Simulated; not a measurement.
# Charge state +1 of Ca_Al in AlN (P6_3mc), part 2 of 3

How does the lattice of AlN (P6_3mc) respond to Ca_Al at charge +1, and which states lie at the filling edge? The model is a cell of 72 host atoms with 1 Al taken out and 1 Ca put in.

Plane-wave PAW DFT, r2SCAN and HSE06; relaxation and single points of a defect supercell at fixed charge in a uniform background.

So far: The starting structure; Geometry, r2SCAN.

## (3) Relaxing the atoms, HSE06

Level of this step: plane-wave PAW DFT, HSE06; relaxation of all atoms of a supercell at fixed charge in a uniform background; PAW set soft_1.

A change of functional changes the forces, most of all where a carrier localises, so the structure is relaxed again under HSE06.

Contents of qp1_M2.hrelax/input.yaml:

```yaml
crystal:
  checkpoint: "../qp1_M2.relax.run"
  host: checkpoint
total_charge: 1
basis:
  ecutwfc: 420
  xc_grid: 2
hamiltonian:
  xc: hse06
  pseudopotentials: { kind: paw, paw: { folder: soft_1 } }
kpoints:
  mp_grid: { grid: [1, 1, 1], shift: [0.25, 0.25, 0.25] }
magnetization:
  spin_polarized: true
  initial_magnetization: 2
  spin_locking: { lock_magnetization: hard }
scf:
  occupations: { method: fixed }
  max_iter: 100
output:
  forces: true
  charged_corrections:
    epsilon: [4.49, 4.49, 4.72]
    static_epsilon: [8.15, 8.15, 9.65]
    defect_position: [0.444444, 0.555556, 0.499602]
relax:
  f_tol: 0.03
  max_steps: 40
  escape_saddle: false
checkpoint:
  write: "../qp1_M2.hrelax.run"
  compress: false
  write_wavefunctions: true
  write_every: 100000
```

On the command line:

```
dft run input.yaml --threads 8 --pin off --max-ram 18841MiB --backend cpu --events-out ev --progress --plain --runs-dir out
```

Numbers of over 12 decimals in the logs are rounded to 6 here.

The log of the run:

```text
[...]
Warning: kpoints.mp_grid.shift: disabling space-group detection — at a shift other than 0 and half a step a hybrid functional's run that is held to the crystal's symmetry can end above its lowest state, and by default nothing tells of it, so the full k-mesh [...]
crystal.checkpoint: the structure is that of <dir>, a `relax` run, at its step 12: its result, under r2scan at a charge of 1 e; 72 atoms read, 3 with a starting moment; this deck's functional is hse06; [...]
exact exchange: scf.exx.singularity resolves to wigner_seitz, which cuts the screened interaction at the faces of the exchange supercell's Wigner-Seitz cell, so that each pair interacts once, at the shortest of its separations (the periodic images that this [...]
[...]
davidson cushion auto → on  (no smearing: the cushion is to keep the highest requested band from converging to the state above it; pin scf.eigensolver.cushion to override)
Crystal: 72 atoms, lattice volume = 748.907 Å³
Basis set: ecut = 420 eV, 14685 PW (Γ), exchange–correlation on 128×128×144 points (8 copies of the dense FFT grid, shifted against one another)
Bands: 220, of which v1, the nominal top of the filled ones, is band 147 counted from 1 (146 counted from 0)
Symmetry: 1 space group operations
k-points: 1
[...]
Starting moments: Σ|m| = 2 μB on 3 of 72 sites
[...]
SCF iter  20: F=-34556.113435 eV  HF=-34556.113435 eV  |F-HF|=1.01e-8  |Δ(HF+E_count)|=  7.28e-12  Δρ=2.17e-6 (↑1.47e-6 ↓2.17e-6)  dr2=2.75e-8  dr2_m=1.85e-8  M=2.000 μB ∫|m|=2.151 μB  ethr=6.78e-11  ⟨swp⟩=3.0  Hψ=974  notcnv=0
SCF 1 converged in 20 iterations: F = -34556.113435 eV  dr2 = 2.75e-8
[...]
Starting moments: Σ|m| = 2 μB on 3 of 72 sites; this step starts from the density that it was given
[...]
Exchange kernel: α = 0.2500, screened, ω = 0.2079 Å⁻¹, Wigner–Seitz truncation, v(0) = 858.6100 eV·Å³, q-mesh 1×1×1, nearest image of the exchange supercell L = 9.32 Å, pair-density grid 45×45×48, without the augmentation charges, whose exchange is taken in [...]
Frozen-core exchange: fock
[...]
SCF iter   9: F=-34572.751491 eV  HF=-34572.751507 eV  |F-HF|=1.60e-5  |Δ(HF+E_count)|=   7.87e-6  Δρ=5.18e-5 (↑2.63e-5 ↓5.18e-5)  dr2=3.48e-5  dr2_m=7.84e-6  M=2.000 μB ∫|m|=2.275 μB  ethr=3.39e-8  ⟨swp⟩=5.0  Hψ=1172  notcnv=0  defer=2
SCF 2 stopped early in 9 iterations: F = -34572.751491 eV  dr2 = 3.48e-5
  Residual-converged pass: ⟨swp⟩=3.0  Hψ=1116  notcnv=0  max |occ|·‖R‖ = 2.6e-6 eV (tolerance 6.7e-6 eV)  dr2=3.49e-5  dr2_m=7.87e-6  dr2_onsite=1.43e-6  max |Δocc| = 0.0e0
hybrid outer 1: dexx = +2.334e-1 eV, tail = 1.46e-4 eV
SCF iter   1: F=—  HF=-34572.750253 eV  |F-HF|=—  |Δ(HF+E_count)|=         —  Δρ=2.68e-5 (↑1.60e-5 ↓2.68e-5)  dr2=1.33e-5  dr2_m=1.73e-6  M=2.000 μB ∫|m|=2.274 μB  β_m=0.30  ethr=2.48e-7  ⟨swp⟩=7.0  Hψ=996  notcnv=0
[...]
SCF iter   7: F=-34572.750256 eV  HF=-34572.750256 eV  |F-HF|=1.84e-8  |Δ(HF+E_count)|=   1.48e-8  Δρ=1.28e-6 (↑1.00e-6 ↓1.28e-6)  dr2=2.73e-8  dr2_m=4.93e-9  M=2.000 μB ∫|m|=2.274 μB  ethr=1.01e-10  ⟨swp⟩=6.0  Hψ=1153  notcnv=0  defer=5
SCF 3 converged in 7 iterations: F = -34572.750256 eV  dr2 = 2.73e-8
[...]
hybrid outer 2: dexx = +1.172e-5 eV, tail = 7.31e-8 eV, Δε = 2.66e-3 eV (about 1.03e-4 eV left of the loop's levels), ΔF = 4.40e-3 eV/Å (tail 1.27e-3)
WARN: the filled states extend beyond the cell (their overlap across the Brillouin zone is 0.029, against 0 in a metal and nearly 1 for localised states). With one k-point a hybrid's gap, moments and forces can then be wrong. [...]
this state was not tested for a lower state beside it, because the functional holds exact exchange (a hybrid, or Hartree-Fock), whose exchange loop this test does not read (fock_operator); [...]
relax step   1: F+E_penalty+E_count = -34572.75025639 eV  Δ(F+E_penalty+E_count) = +0.000e0 eV  max|allowed force component| = 3.175e-1 eV/Å  Δτ_max = 0.0000 Å  (36 SCF iters, accepted)
[...]
relax step   2: F+E_penalty+E_count = -34572.76827603 eV  Δ(F+E_penalty+E_count) = -1.802e-2 eV  max|allowed force component| = 2.403e-1 eV/Å  Δτ_max = 0.0172 Å  (16 SCF iters, dr2 threshold 6.30e-6 eV, accepted)
relax step   3: F+E_penalty+E_count = -34572.79933576 eV  Δ(F+E_penalty+E_count) = -3.106e-2 eV  max|allowed force component| = 3.163e-1 eV/Å  Δτ_max = 0.0282 Å  (13 SCF iters, dr2 threshold 3.61e-6 eV, accepted)
relax step   4: F+E_penalty+E_count = -34572.81087741 eV  Δ(F+E_penalty+E_count) = -1.154e-2 eV  max|allowed force component| = 3.657e-1 eV/Å  Δτ_max = 0.0293 Å  (12 SCF iters, dr2 threshold 5.73e-5 eV, accepted)
relax step   5: F+E_penalty+E_count = -34572.82605521 eV  Δ(F+E_penalty+E_count) = -1.518e-2 eV  max|allowed force component| = 1.076e-1 eV/Å  Δτ_max = 0.0198 Å  (9 SCF iters, dr2 threshold 1.00e-4 eV, accepted)
relax step   6: F+E_penalty+E_count = -34572.82605550 eV  Δ(F+E_penalty+E_count) = -2.911e-7 eV  max|allowed force component| = 1.074e-1 eV/Å  Δτ_max = 0.0000 Å  (7 SCF iters, accepted)
relax step   7: F+E_penalty+E_count = -34572.83023385 eV  Δ(F+E_penalty+E_count) = -4.178e-3 eV  max|allowed force component| = 4.786e-2 eV/Å  Δτ_max = 0.0212 Å  (13 SCF iters, dr2 threshold 9.98e-7 eV, accepted)
[...]
relax step   8: F+E_penalty+E_count = -34572.83079082 eV  Δ(F+E_penalty+E_count) = -5.570e-4 eV  max|allowed force component| = 2.320e-2 eV/Å  Δτ_max = 0.0068 Å  (11 SCF iters, accepted)
hybrid SCF converged: 2 outer / 11 inner (+0 warm-up), last move |dexx| = 9.06e-8 eV, tail = 4.18e-8 eV
Magnetization: 2.0000 μB (148.0000 up, 146.0000 down)
Absolute magnetization: 2.2343 μB (∫|ρ↑−ρ↓|, with the PAW one-centre terms)
[...]
Per-site moments (μB) at R_I (Å): [(-5.30790580993774e-6, 0.774318), (-0.000725449, 0.767702), (0.00486989, 0.770534), [... 69 left out ...]
Free energy (F): -34572.830791 eV
[...]
Internal energy: -34572.830791 eV  (E = F + TS)
E sigma→0 (E₀):  -34572.830791 eV
Fermi energy:    6.476056 (↑ 6.410959, ↓ 6.476056) eV
[...]
--- Forces (eV/Å), atoms counted from 1 ---
  atom   1  Al     0.00132049    -0.00159604     0.00022475
  atom   2  Al     0.00404584    -0.00259476     0.00050294
  [... 8 atoms left out ...]
  atom  11  N     -0.00542794    -0.00671979    -0.00708113
  [... 1 atom left out ...]
  atom  13  Al     0.00237285     0.00120125     0.01057177
  [... 12 atoms left out ...]
  atom  26  Al    -0.00053654    -0.00962784     0.00006435
  [... 7 atoms left out ...]
  atom  34  Ca    -0.00064171    -0.00084701     0.02319638
  atom  35  N     -0.00046506     0.00094774    -0.00200922
  atom  36  N     -0.00132375     0.00133142     0.00343644
  atom  37  Al    -0.00597648     0.00360245     0.00544941
  [... 2 atoms left out ...]
  atom  40  N      0.00112277    -0.00026970    -0.02214095
  [... 2 atoms left out ...]
  atom  43  N      0.00344964     0.01035437    -0.00799358
  [... 1 atom left out ...]
  atom  45  Al     0.00036477    -0.00272690     0.01142224
  [... 27 atoms left out ...]
  max |Σ_I F_I| component: 1.39e-4 eV/Å
[...]
--- Band table (eV) ---
[...]
guard bands above this table: 20 of the run's 220 bands. The solve was not asked for them (output.publish_guard_bands: true or output.eigenvalues: true publishes all)
--- Relaxed structure (8 steps of the walk, 8 accepted, 0 SCFs on fresh bases) ---
  F+E_penalty+E_count = -34572.83079082 eV   max|allowed force component| = 2.320e-2 eV/Å
  atoms:
    - { symbol: Al, position: [0.222934, 0.111065, 0.249535], spin: 0.0 }
    - { symbol: Al, position: [0.105087, 0.211414, 0.504406], spin: 0.0 }
    [... 8 atoms left out ...]
    - { symbol: N, position: [0.176390, 0.422408, 0.427674], spin: 0.686869 }
    [... 1 atom left out ...]
    - { symbol: Al, position: [0.222732, 0.444629, 0.757615], spin: 0.0 }
    [... 12 atoms left out ...]
    - { symbol: Al, position: [0.446926, 0.221323, 0.501616], spin: 0.0 }
    [... 7 atoms left out ...]
    - { symbol: Ca, position: [0.439861, 0.560335, 0.487658], spin: 0.0 }
    - { symbol: N, position: [0.569590, 0.430839, 0.433182], spin: 0.585859 }
    - { symbol: N, position: [0.444334, 0.555907, 0.199488], spin: 0.0 }
    - { symbol: Al, position: [0.555712, 0.444685, 0.754533], spin: 0.0 }
    [... 2 atoms left out ...]
    - { symbol: N, position: [0.444280, 0.556129, 0.711098], spin: 0.0 }
    [... 2 atoms left out ...]
    - { symbol: N, position: [0.577946, 0.823799, 0.427766], spin: 0.727273 }
    [... 1 atom left out ...]
    - { symbol: Al, position: [0.555761, 0.777661, 0.757589], spin: 0.0 }
    [... 27 atoms left out ...]
```

The job ended after 23 min (8 threads of Arm Neoverse V1, shared host; peak memory 3.5 GiB).

The steps of the relaxation:

| step | energy less that of the first step (eV) | largest force component (eV/Å) |
| --- | --- | --- |
| 1 | 0.0000 | 0.3175 |
| 2 | -0.0180 | 0.2403 |
| 3 | -0.0491 | 0.3163 |
| 4 | -0.0606 | 0.3657 |
| 5 | -0.0758 | 0.1076 |
| 6 | -0.0758 | 0.1074 |
| 7 | -0.0800 | 0.0479 |
| 8 | -0.0805 | 0.0232 |

The atoms that moved most (Å):

| atom | dx | dy | dz | length |
| --- | --- | --- | --- | --- |
| N35 | -0.075 | 0.043 | 0.027 | 0.091 |
| Ca34 | -0.064 | 0.032 | -0.018 | 0.074 |
| Al9 | 0.005 | 0.000 | -0.054 | 0.054 |
| Al33 | 0.000 | 0.000 | 0.049 | 0.049 |
| Al41 | 0.002 | -0.004 | -0.048 | 0.048 |
| N11 | -0.035 | -0.022 | -0.019 | 0.045 |
| Al58 | -0.030 | -0.029 | -0.016 | 0.045 |
| Al26 | 0.010 | 0.040 | -0.015 | 0.044 |

The largest force component ends at 0.0232 eV/Å, within the tolerance of 0.03 eV/Å. The energy fell by 0.08 eV.

Neighbours of Ca34 at the end:

| atom | distance (Å) |
| --- | --- |
| N35 | 2.161 |
| N43 | 2.209 |
| N11 | 2.210 |
| N40 | 2.226 |
| N36 | 2.870 |
| Al33 | 3.075 |
| Al41 | 3.098 |
| Al9 | 3.098 |
| Al10 | 3.140 |
| Al42 | 3.141 |

## (4) Single point on the relaxed structure

This run also reports how far each state near the gap is spread, and the spin density at the nuclei.

Contents of qp1_M2.hyb/input.yaml:

```yaml
crystal:
  checkpoint: "../qp1_M2.hrelax.run"
  host: checkpoint
total_charge: 1
basis:
  ecutwfc: 420
  xc_grid: 2
hamiltonian:
  xc: hse06
  pseudopotentials: { kind: paw, paw: { folder: soft_1 } }
kpoints:
  mp_grid: { grid: [1, 1, 1], shift: [0.25, 0.25, 0.25] }
magnetization:
  spin_polarized: true
  initial_magnetization: 2
  spin_locking: { lock_magnetization: hard }
scf:
  occupations: { method: fermi_dirac, width: 0.01 }
  max_iter: 100
output:
  forces: true
  charged_corrections:
    epsilon: [4.49, 4.49, 4.72]
    static_epsilon: [8.15, 8.15, 9.65]
    defect_position: [0.444444, 0.555556, 0.499602]
  eigenvalues: true
  eigenstates: { localisation: true }
  populations: true
  efg: {}
  write_density: true
  write_potential: true
  volumetric_format: npy
checkpoint:
  read: "../qp1_M2.hrelax.run"
  write: "../qp1_M2.hyb.run"
  compress: false
  write_wavefunctions: false
  write_every: 100000
```

The log of the run:

```text
[...]
Warning: checkpoint.read: spin seed differs: saved <digest>, current <digest>; [...]
Warning: checkpoint.read: where the exact-exchange loop starts from the saved orbitals it accepts no state on its first cycle, because this run fills its levels by another recipe than the state's run did (scf.occupations, or the total moment that [...]
[...]
Crystal: 72 atoms, lattice volume = 748.907 Å³
Basis set: ecut = 420 eV, 14685 PW (Γ), exchange–correlation on 128×128×144 points (8 copies of the dense FFT grid, shifted against one another)
Bands: 220, of which v1, the nominal top of the filled ones, is band 147 counted from 1 (146 counted from 0)
Symmetry: 1 space group operations
k-points: 1
[...]
atom  58  Al V_zz =    -1.220378   η = 0.2271   by run symmetry: not_imposed
[...]
F Makov-Payne    = n/a  (the rows are of the electrons' constant alone; dft place-levels tells what screens the charge)
[...]
--- Band table (eV) ---
[...]
--- Löwdin populations: 72 sites ---
  site symbol       q [e]    m [muB]
     0     Al      1.8716    -0.0003
     1     Al      1.9026    -0.0207
  [... 8 atoms left out ...]
    10      N      5.8251     0.7859
  [... 14 atoms left out ...]
    25     Al      1.9095    -0.0050
  [... 6 atoms left out ...]
    32     Al      1.9119    -0.0034
    33     Ca      8.1448     0.0282
    34      N      6.1439     0.1003
    35      N      6.0307     0.0296
    36     Al      1.9051    -0.0005
  [... 2 atoms left out ...]
    39      N      6.1557     0.0103
  [... 2 atoms left out ...]
    42      N      5.8248     0.7865
  [... 14 atoms left out ...]
    57     Al      1.9094    -0.0050
  [... 14 atoms left out ...]
  spilling = 0.008755 (of n_electrons = 294.000000)
[key lines of the parts left out:]
Magnetization: 2.0000 μB (148.0000 up, 146.0000 down)
Free energy (F): -34572.830791 eV
Fermi energy:    7.172558 (↑ 9.562162, ↓ 7.172550) eV
```

Run time: 3 min. Hardware: 8 threads; peak memory 3.1 GiB; 23 min of CPU time.

Reading the cycles: dr2 is the Hartree energy of the density residual (eV), the measure of convergence; HF is the Harris–Foulkes estimate of the energy, which meets the free energy F at convergence.

States next to the filling edge at the first k-point, on the run's own zero (eigenstates.tsv). The participation number counts the atoms that a state is spread over, of 72; bands count from 0.

```
spin  band  energy (eV)  occupation  participation  largest share on  share
down   140        5.920        1.00           42.2               N35   0.05
down   141        5.955        1.00           41.5               N64   0.04
down   142        6.023        1.00           36.5               N35   0.06
down   143        6.072        1.00           40.2               N20   0.05
down   144        6.319        1.00           11.1               N35   0.23
down   145        6.476        1.00            7.9               N40   0.28
down   146        7.869        0.00            5.0               N43   0.31
down   147        8.012        0.00            5.4               N11   0.30
down   148       12.766        0.00           23.7              Ca34   0.15
down   149       12.962        0.00           34.2              Ca34   0.11
down   150       13.146        0.00           44.9              Ca34   0.09
  up   142        5.871        1.00           39.0               N35   0.06
  up   143        5.929        1.00           38.4               N35   0.05
  up   144        6.002        1.00           37.8               N35   0.05
  up   145        6.068        1.00           40.2               N20   0.04
  up   146        6.203        1.00            6.7               N35   0.36
  up   147        6.411        1.00            5.6               N40   0.39
  up   148       12.713        0.00           22.4              Ca34   0.16
  up   149       12.932        0.00           32.5              Ca34   0.11
  up   150       13.092        0.00           34.5              Ca34   0.11
  up   151       13.186        0.00           48.0              Ca34   0.09
  up   152       13.230        0.00           54.6              Ca34   0.06
```

Under HSE06 at one point at (¼, ¼, ¼), the highest filled state is spin down, spread over 8 of 72 atoms, and the lowest empty one, 1.39 eV above it, is spin down, spread over 5 of 72 atoms.

Löwdin populations of the atoms near the centre, and their excess over far atoms of the same element, which can also hold differences between inequivalent host sites (the log counts sites from 0):

```csv
atom,distance from the centre (Å),electrons,excess
Ca34,0.14,8.145,-
N40,2.11,6.156,0.114
N35,2.12,6.144,0.102
N11,2.28,5.825,-0.217
N43,2.28,5.825,-0.217
N36,2.99,6.031,-0.011
Al37,3.11,1.905,0.032
Al33,3.12,1.912,0.039
```

The largest moments in the atoms' spheres: N43 0.54, N11 0.54, N51 0.09, N59 0.07, N27 0.07, N35 0.07 μB.

(Continued in part 3 of 3.)

[Logs are printed without paths, hosts, clocks, repeated set-up lines and the standing remarks that a program may print on its own settings, such as how far it seeks lower states.]

[Hosts, paths, dates, database ids (printed as entryN), source tags and the programs' standing remarks are cut or masked in the printed files.]

[A defect's name tells the site on which it was built; relaxed atoms can leave that site.]

[For some hosts the program warned that the k-mesh of the response run may be too coarse for force constants and the static dielectric constant; such warnings are not shown here.]
